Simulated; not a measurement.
# Optical spectrum of VBrClO (model structure), level by level, part 2 of 2

Settings are changed, step by step, from a base run on VBrClO (model structure). The cell was made here by substitution or stacking, whether or not such a phase is known.

DFT, PBE+U, plane-wave PAW, default files, scalar-relativistic, independent-particle optical response without local fields.

So far. Step 5 (Functional r2SCAN): The static polarisability goes from 3.55 to 3.14 Å, the least direct gap goes from 0.534 to 0.557 eV, the onset goes from 0.546 to 0.575 eV and the strongest peak goes from 3.91 to 4.41 eV, at 2.2 times the base run's time. Step 7 (Settings drawn wide): The static polarisability stays at 3.55 Å, the least direct gap stays at 0.534 eV, the onset stays at 0.546 eV and the strongest peak stays at 3.91 eV, at 3.8 times the base run's time.

## (8) Functional PBEsol

The cell stays as it is, so only the potential changes with the functional.

This step: DFT, PBEsol+U, plane-wave PAW, default files, scalar-relativistic, independent-particle optical response without local fields.

The input, input.yaml:

```yaml
crystal:
  lattice:
    - [3.6252471776, 0.0, 0.0]
    - [0.0, 3.6138056421, 0.0]
    - [0.0, 0.0, 30.7138077039]
  atoms:
    - { symbol: Br, position: [0.0, 0.0, 0.3725218536] }
    - { symbol: V, position: [0.5, 0.0, 0.3129387232], spin: 2.0 }
    - { symbol: Cl, position: [0.0, 0.0, 0.2601322318] }
    - { symbol: O, position: [0.5, 0.5, 0.3130850802] }
  periodic: [true, true, false]
magnetization:
  spin_polarized: true
kpoints:
  mp_grid: { grid: [7, 7, 1] }
scf:
  occupations: { method: gaussian, width: 0.02 }
hamiltonian:
  xc: pbesol
  pseudopotentials: { kind: paw }
  hubbard: [{ species: V, l: d, u_eff: 3.25 }]
output:
  optics:
    e_range: [0, 10]
    de: 0.05
    sigma: 0.05
    nscf_kmesh: { grid: [14, 14, 1] }
    bands: { spectra_wanted_up_to: 10 }
```

Launch:

```bash
dft run input.yaml --threads 4 --pin off --max-ram 8192MiB --backend cpu --events-out ev --progress --plain --runs-dir out
```

Numbers of over 12 decimals in the logs are rounded to 6 here.

Output:

```text
[...]
Crystal: 4 atoms, lattice volume = 402.380 Å³
Basis set: ecut = 420 eV, 7799 PW (Γ)
Bands: 22, of which v1, the nominal top of the filled ones, is band 17 counted from 1 (16 counted from 0)
[...]
k-points: 16 of 49
[...]
SCF 1 converged in 31 iterations: F = -7243.986891 eV  dr2 = 7.12e-12
[...]
SCF converged after 31 iterations
Magnetization: 1.0000 μB (17.0000 up, 16.0000 down)
[...]
Free energy (F): -7243.986891 eV
[...]
Fermi energy:    -6.698651 eV
[...]
(head of the table of spectra)
# eps_inf(xx yy zz) = 2.538745 3.708124 1.970274
# eps_inf_bands = all
# eps_inf_summed_bands(xx yy zz) = 2.497761 3.666636 1.922659
# eps_inf_completed(xx yy zz) = 2.538745 3.708124 1.970274
# k_sum = mesh_cells
# eps2_relative_error = 0.0024
# eps_inf_relative_error = 0.0045
# f_sum_n_eff(xx yy zz) = 17.483251 18.581163 16.920089 of n_electrons = 33.000000
# f_sum_n_eff_momentum_only(xx yy zz) = 17.242567 17.343051 16.587227
# n_bands = 43
# n_bands_set_by = photon_energy
# valid_up_to_ev = 13.286841
# evaluated_top_ev = 81.550000
# all_electron_strengths = true
# band_completion = completed
# lanczos_steps = 10
# wanted_up_to_ev = 10.000000
# change_inside_cells = 0.0013 (estimated)
```

Wall time 62 s (4 threads of AMD EPYC 9R45, shared host); peak memory 3.6 GiB.

Numbers from this step:

```
absolute magnetization                                : 1.612 μB
site moments                                          : -0.06562, 0.8911, -0.03919, -0.1455 μB
static polarisability along x                         : 3.761 Å
onset (0.5 % absorbance, or the direct gap if higher) : 0.4954 eV
strongest absorbance peak                             : 3.845 eV
peak absorbance                                       : 14.71 %
least direct gap on the mesh                          : 0.4852 eV
bands summed                                          : 43
spectra valid up to                                   : 13.29 eV
program's estimate of the k-sum error in Im epsilon   : 0.24 %
electrons in the f-sum                                : 17.48
```

The absorbance of the free sheet, E ∥ x has structure finer than the step of the table below, so its rows give means over 0.25 eV, whole bins alone (the curve runs from 0 to 10 eV). Peaks (eV: height): base run 3.900: 15.0, 4.400: 13.0, 5.500: 9.45, 6.050: 8.58, 8.800: 5.82; functional PBEsol 3.850: 14.7, 4.500: 11.7, 5.450: 10.0, 6.050: 8.35, 6.900: 5.59, 8.800: 5.64.

The runs together, line E ∥ x. The absorbance of the free sheet, E ∥ x by photon energy; means over each step:

```csv
photon energy (eV),base run (%),functional PBEsol (%)
0.25,0,2.9e-4
0.50,0.277,0.423
0.75,0.921,0.971
1.00,0.903,0.877
1.25,0.602,0.594
1.50,0.613,0.653
1.75,0.914,0.906
2.00,1.17,1.18
2.25,1.02,1.05
2.50,0.778,0.879
2.75,1.63,1.96
3.00,2.78,2.92
3.25,4.49,4.76
3.50,4.78,4.82
3.75,8.66,10.3
4.00,13.0,11.4
4.25,9.08,7.62
4.50,10.8,10.6
4.75,6.50,7.87
5.00,5.05,5.46
5.25,6.54,6.99
5.50,8.62,8.54
5.75,6.89,6.36
6.00,7.29,7.17
6.25,6.11,6.31
6.50,4.39,4.07
6.75,4.98,4.88
7.00,4.39,4.91
7.25,2.88,3.32
7.50,3.36,3.50
7.75,2.29,2.63
8.00,1.75,1.93
8.25,1.30,1.62
8.50,3.05,4.41
8.75,5.42,5.33
9.00,4.24,4.15
9.25,3.74,4.20
9.50,5.58,6.05
9.75,7.32,8.02
```

The static polarisability goes from 3.55 to 3.76 Å, the least direct gap goes from 0.534 to 0.485 eV, the onset goes from 0.546 to 0.495 eV and the strongest peak goes from 3.91 to 3.85 eV, at about the same cost.

## (9) Cost and result

Missteps, static runs and runs along another axis are left out of this table.

Times are for 4 threads of AMD EPYC 9R45, shared host. The runs compared:

```csv
no.,run,static polarisability along x (Å),"onset (0.5 % absorbance, or the direct gap if higher) (eV)",strongest absorbance peak (eV),least direct gap on the mesh (eV),time,memory (GiB)
1,spectrum,3.548,0.5459,3.910,0.5337,63 s,3.6
2,"coarser mesh, 6×6×1",3.548,0.5460,3.911,0.5337,24 s,1.5
3,functional r2SCAN,3.145,0.5753,4.408,0.5573,2.3 min,4.2
4,settings drawn wide,3.549,0.5462,3.910,0.5339,4 min,4.2
5,functional PBEsol,3.761,0.4954,3.845,0.4852,62 s,3.6
```

## (10) Summary of results

```
static polarisability along x                         : 3.55 Å
onset (0.5 % absorbance, or the direct gap if higher) : 0.546 eV
strongest absorbance peak                             : 3.91 eV
peak absorbance                                       : 15.1 %
```

**Reading.** The static polarisability, missteps apart, moves most in “functional r2SCAN” (-11 %) and “functional PBEsol” (+6 %). It changes by under 1 % in “coarser mesh, 6×6×1” and “settings drawn wide”. In the base run the highest peak of the absorbance is 15.1 % of normally incident light, at 3.91 eV (E ∥ x, up to 10 eV). Across the runs of step 9 the static polarisability along x runs from 3.14 Å (functional r2SCAN) to 3.76 Å (functional PBEsol), while the wall time spans a factor of 10. Excitons and phonon-assisted transitions are missing, and so are local fields. In the base run ε includes the program's bounded estimate of what the bands above those summed add. The magnetic state comes from one start and need not be the lowest. In the base run the cell is 30.7 Å high, and the in-plane polarisability is (ε − 1) times that height over 4π; a run in another cell uses its own height.

[Logs are printed without paths, hosts, clocks, repeated set-up lines and the standing remarks that a program may print on its own settings, such as how far it seeks lower states.]

[Hosts, paths, dates, database ids (printed as entryN), source tags and the programs' standing remarks are cut or masked in the printed files.]
